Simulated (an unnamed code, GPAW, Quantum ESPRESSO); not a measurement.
# BaAg2As2: valence-band photoemission, part 4 of 8

Wanted: projected DOS of BaAg2As2, weighted into photoemission and X-ray emission spectra, at several levels of theory.

unnamed code, Quantum ESPRESSO 7.5 and GPAW 26.7.0; DFT, PBE, plane-wave PAW, default files, scalar-relativistic (the session's first sound run).

So far. Step 2 (Self-consistent run, DOS and bands): At the Fermi level the DOS is 1.77 states/eV a cell. Step 3 (With spin–orbit coupling): Of the bands kept, 4 cross the Fermi level on this path (spinor bands, one electron each).

### Step 5. The same cell in Quantum ESPRESSO

This step: DFT, PBE, plane waves, ultrasoft GBRV pseudopotentials, scalar-relativistic (Quantum ESPRESSO 7.5).

The main run's cell is run in Quantum ESPRESSO, with other potentials, to see which digits hang on the program.

scf.in

```
&control
  calculation = 'scf'
  prefix = 'pes'
  outdir = './tmp'
  pseudo_dir = './pp'
  tprnfor = .true.
  tstress = .true.
/
&system
  ibrav = 0
  nat = 5
  ntyp = 3
  ecutwfc = 40.0
  ecutrho = 200.0
  occupations = 'smearing'
  nbnd = 43
  smearing = 'fd'
  degauss = 0.00367
/
&electrons
  conv_thr = 5e-09
  mixing_beta = 0.5
  electron_maxstep = 120
/
ATOMIC_SPECIES
Ba 137.3270 ba_pbe_v1.uspp.F.UPF
Ag 107.8682 ag_pbe_v1.4.uspp.F.UPF
As 74.9216 as_pbe_v1.uspp.F.UPF
CELL_PARAMETERS angstrom
 -2.301250000 2.301250000 5.433600000
 2.301250000 -2.301250000 5.433600000
 2.301250000 2.301250000 -5.433600000
ATOMIC_POSITIONS crystal
Ba 0.000000000 0.000000000 0.000000000
Ag 0.250000000 0.750000000 0.500000000
Ag 0.750000000 0.250000000 0.500000000
As 0.615800000 0.615800000 0.000000000
As 0.384200000 0.384200000 0.000000000
K_POINTS automatic
10 10 10 0 0 0
```

Started as:

```bash
$ OMP_NUM_THREADS=1 mpirun -n 4 pw.x -nk 4 -in scf.in > scf.out
```

The program printed:

```text
Program PWSCF v.7.5 starts

     This program is part of the open-source Quantum ESPRESSO suite
     for quantum simulation of materials; please cite
         "P. Giannozzi et al., J. Phys.:Condens. Matter 21 395502 (2009);
         "P. Giannozzi et al., J. Phys.:Condens. Matter 29 465901 (2017);
         "P. Giannozzi et al., J. Chem. Phys. 152 154105 (2020);
          URL
     in publications or presentations arising from this work. More details at

     Parallel version (MPI & OpenMP), running on       4 processor cores
     Number of MPI processes:                 4
     Threads/MPI process:                     1

     MPI processes distributed on     1 nodes
     129174 MiB available memory on the printing compute node when the environment starts

     Current dimensions of program PWSCF are:
     Max number of different atomic species (ntypx) = 10
     Max number of k-points (npk) =  40000
     Max angular momentum in pseudopotentials (lmaxx) =  4
     Message from routine setup:
     using ibrav=0 with symmetry is DISCOURAGED, use correct ibrav instead

     K-points division:     npool     =       4
     Subspace diagonalization in iterative solution of the eigenvalue problem:
     a serial algorithm will be used

     G-vector sticks info
     --------------------
     sticks:   dense  smooth     PW     G-vecs:    dense   smooth      PW
     Sum        2001    1617    547                37079    26553    5257

     Using Slab Decomposition

     bravais-lattice index     =            0
     lattice parameter (alat)  =      11.9689  a.u.
     unit-cell volume          =     776.7332 (a.u.)^3
     number of atoms/cell      =            5
     number of atomic types    =            3
     number of electrons       =        58.00
     number of Kohn-Sham states=           43
     kinetic-energy cutoff     =      40.0000  Ry
     charge density cutoff     =     200.0000  Ry
     scf convergence threshold =      5.0E-09
     mixing beta               =       0.5000
     number of iterations used =            8  plain     mixing
     Exchange-correlation= SLA  PW   PBE  PBE
                           (   1   4   3   4   0   0   0)

     celldm(1)=  11.968922  celldm(2)=   0.000000  celldm(3)=   0.000000
     celldm(4)=   0.000000  celldm(5)=   0.000000  celldm(6)=   0.000000

     crystal axes: (cart. coord. in units of alat)
               a(1) = (  -0.363335   0.363335   0.857890 )
               a(2) = (   0.363335  -0.363335   0.857890 )
               a(3) = (   0.363335   0.363335  -0.857890 )

     reciprocal axes: (cart. coord. in units 2 pi/alat)
               b(1) = (  0.000000  1.376139  0.582825 )
               b(2) = (  1.376139  0.000000  0.582825 )
               b(3) = (  1.376139  1.376139  0.000000 )

     PseudoPot. # 1 for Ba read from file:
     ./pp/ba_pbe_v1.uspp.F.UPF
     Pseudo is Ultrasoft + core correction, Zval = 10.0
     Generated by new atomic code, or converted to UPF format
     Using radial grid of  907 points,  7 beta functions with:
                l(1) =   0
                l(2) =   0
                l(3) =   1
                l(4) =   1
                l(5) =   2
                l(6) =   2
                l(7) =   3
     Q(r) pseudized with  6 coefficients,  rinner =    1.700   1.700   1.700
                                                       1.700   1.700   1.700
                                                       1.700

     PseudoPot. # 2 for Ag read from file:
     ./pp/ag_pbe_v1.4.uspp.F.UPF
     Pseudo is Ultrasoft + core correction, Zval = 19.0
     Generated by new atomic code, or converted to UPF format
     Using radial grid of  887 points,  6 beta functions with:
                l(1) =   0
                l(2) =   0
                l(3) =   1
                l(4) =   1
                l(5) =   2
                l(6) =   2
     Q(r) pseudized with  6 coefficients,  rinner =    1.300   1.300   1.300
                                                       1.300   1.300

     PseudoPot. # 3 for As read from file:
     ./pp/as_pbe_v1.uspp.F.UPF
     Pseudo is Ultrasoft + core correction, Zval =  5.0
     Generated by new atomic code, or converted to UPF format
     Using radial grid of  875 points,  6 beta functions with:
                l(1) =   0
                l(2) =   0
                l(3) =   1
                l(4) =   1
                l(5) =   2
                l(6) =   2
     Q(r) pseudized with  8 coefficients,  rinner =    1.300   1.300   1.300
                                                       1.300   1.300

     atomic species   valence    mass     pseudopotential
     Ba               10.00   137.32700     Ba( 1.00)
     Ag               19.00   107.86820     Ag( 1.00)
     As                5.00    74.92160     As( 1.00)

     16 Sym. Ops., with inversion, found

   Cartesian axes

     site n.     atom                  positions (alat units)
         1        Ba     tau(   1) = (   0.0000000   0.0000000   0.0000000  )
         2        Ag     tau(   2) = (   0.3633353   0.0000000   0.4289449  )
         3        Ag     tau(   3) = (   0.0000000   0.3633353   0.4289449  )
         4        As     tau(   4) = (   0.0000000   0.0000000   1.0565771  )
         5        As     tau(   5) = (   0.0000000   0.0000000   0.6592025  )

     number of k points=   102  Fermi-Dirac smearing, width (Ry)=  0.0037

     Number of k-points >= 100: set verbosity='high' to print them.

     Dense  grid:    37079 G-vectors     FFT dimensions: (  54,  54,  54)

     Smooth grid:    26553 G-vectors     FFT dimensions: (  50,  50,  50)

     Initial potential from superposition of free atoms

     starting charge      56.9844, renormalised to      58.0000

     negative rho (up, down):  9.573E-02 0.000E+00
     Starting wfcs are   47 randomized atomic wfcs

     Self-consistent Calculation

     iteration #  1     ecut=    40.00 Ry     beta= 0.50
     Davidson diagonalization with overlap
     ethr =  1.00E-02,  avg # of iterations =  6.6

     negative rho (up, down):  8.769E-02 0.000E+00

     total energy              =    -739.99089779 Ry
     estimated scf accuracy    <       4.24974089 Ry

     iteration #  2     ecut=    40.00 Ry     beta= 0.50
     Davidson diagonalization with overlap
     ethr =  7.33E-03,  avg # of iterations =  2.0

     negative rho (up, down):  8.693E-02 0.000E+00

     total energy              =    -741.81002872 Ry
     estimated scf accuracy    <       3.94295762 Ry

     iteration #  3     ecut=    40.00 Ry     beta= 0.50
     Davidson diagonalization with overlap
     ethr =  6.80E-03,  avg # of iterations =  2.0

     negative rho (up, down):  8.631E-02 0.000E+00

     total energy              =    -742.22493320 Ry
     estimated scf accuracy    <       0.20313605 Ry

     iteration #  4     ecut=    40.00 Ry     beta= 0.50
     Davidson diagonalization with overlap
     ethr =  3.50E-04,  avg # of iterations =  5.7

     negative rho (up, down):  8.576E-02 0.000E+00

     total energy              =    -742.23846510 Ry
     estimated scf accuracy    <       0.01919120 Ry

     iteration #  5     ecut=    40.00 Ry     beta= 0.50
     Davidson diagonalization with overlap
     ethr =  3.31E-05,  avg # of iterations =  9.6

     negative rho (up, down):  8.540E-02 0.000E+00

     total energy              =    -742.24310455 Ry
     estimated scf accuracy    <       0.00098443 Ry

     iteration #  6     ecut=    40.00 Ry     beta= 0.50
     Davidson diagonalization with overlap
     c_bands:  1 eigenvalues not converged
     ethr =  1.70E-06,  avg # of iterations =  9.7

     negative rho (up, down):  8.531E-02 0.000E+00

     total energy              =    -742.24331502 Ry
     estimated scf accuracy    <       0.00003622 Ry

     iteration #  7     ecut=    40.00 Ry     beta= 0.50
     Davidson diagonalization with overlap
     ethr =  6.24E-08,  avg # of iterations =  3.6

     negative rho (up, down):  8.526E-02 0.000E+00

     total energy              =    -742.24332692 Ry
     estimated scf accuracy    <       0.00001161 Ry

     iteration #  8     ecut=    40.00 Ry     beta= 0.50
     Davidson diagonalization with overlap
     ethr =  2.00E-08,  avg # of iterations =  2.1

     negative rho (up, down):  8.524E-02 0.000E+00

     total energy              =    -742.24332926 Ry
     estimated scf accuracy    <       0.00000036 Ry

     iteration #  9     ecut=    40.00 Ry     beta= 0.50
     Davidson diagonalization with overlap
     ethr =  6.16E-10,  avg # of iterations =  5.3

     negative rho (up, down):  8.523E-02 0.000E+00

     total energy              =    -742.24332980 Ry
     estimated scf accuracy    <       0.00000003 Ry

     iteration # 10     ecut=    40.00 Ry     beta= 0.50
     Davidson diagonalization with overlap
     ethr =  6.02E-11,  avg # of iterations =  2.0

     negative rho (up, down):  8.524E-02 0.000E+00

     End of self-consistent calculation

     Number of k-points >= 100: set verbosity='high' to print the bands.

     the Fermi energy is    11.6881 ev

!    total energy              =    -742.24332980 Ry
     estimated scf accuracy    <          7.7E-10 Ry
     smearing contrib. (-TS)   =      -0.00109929 Ry
     internal energy E=F+TS    =    -742.24223051 Ry

     The total energy is F=E-TS. E is the sum of the following terms:
     one-electron contribution =    -428.74812207 Ry
     hartree contribution      =     236.71217263 Ry
     xc contribution           =    -148.95750288 Ry
     ewald contribution        =    -401.24877819 Ry

     convergence has been achieved in  10 iterations

     negative rho (up, down):  8.524E-02 0.000E+00

     Forces acting on atoms (cartesian axes, Ry/au):

     atom    1 type  1   force =    -0.00000000   -0.00000000    0.00000000
     atom    2 type  2   force =     0.00000000   -0.00000000    0.00000000
     atom    3 type  2   force =     0.00000000    0.00000000   -0.00000000
     atom    4 type  3   force =    -0.00000000   -0.00000000    0.01017334
     atom    5 type  3   force =    -0.00000000   -0.00000000   -0.01017334

     Total force =     0.014387     Total SCF correction =     0.000015

     Computing stress (Cartesian axis) and pressure

     negative rho (up, down):  8.524E-02 0.000E+00
          total   stress  (Ry/bohr**3)                   (kbar)     P=       24.26
   0.00011175  -0.00000000  -0.00000000           16.44       -0.00       -0.00
  -0.00000000   0.00011175   0.00000000           -0.00       16.44        0.00
  -0.00000000   0.00000000   0.00027129           -0.00        0.00       39.91

     XML data file, charge density, pseudopotentials, collected wavefunctions

     Called by init_run:

     Called by electrons:

     Called by c_bands:

     Called by *egterg:

     Called by h_psi:

     General routines

     Parallel routines

=------------------------------------------------------------------------------=
   JOB DONE.
=------------------------------------------------------------------------------=
```

This step gave:

| Item | Value |
| --- | --- |
| free energy | -10098.7350 eV |
| Fermi energy | 11.69 eV |
| pressure | 2.426 GPa |

The run ends at a pressure of 2.43 GPa, with forces up to 0.26 eV/Å.

(Continued in part 5 of 8.)

[Logs are printed without paths, hosts, clocks, repeated set-up lines and the standing remarks that a program may print on its own settings, such as how far it seeks lower states.]

[Hosts, paths, dates, database ids (printed as entryN), source tags and the programs' standing remarks are cut or masked in the printed files.]

[Maps of the electrostatic potential energy from the unnamed code leave out the sawtooth potential of an applied field or a dipole correction, so their vacuum need not be flat; work functions include it.]

[Peak lists hold at most the 14 tallest peaks of each spectrum; further lines can be left out.]
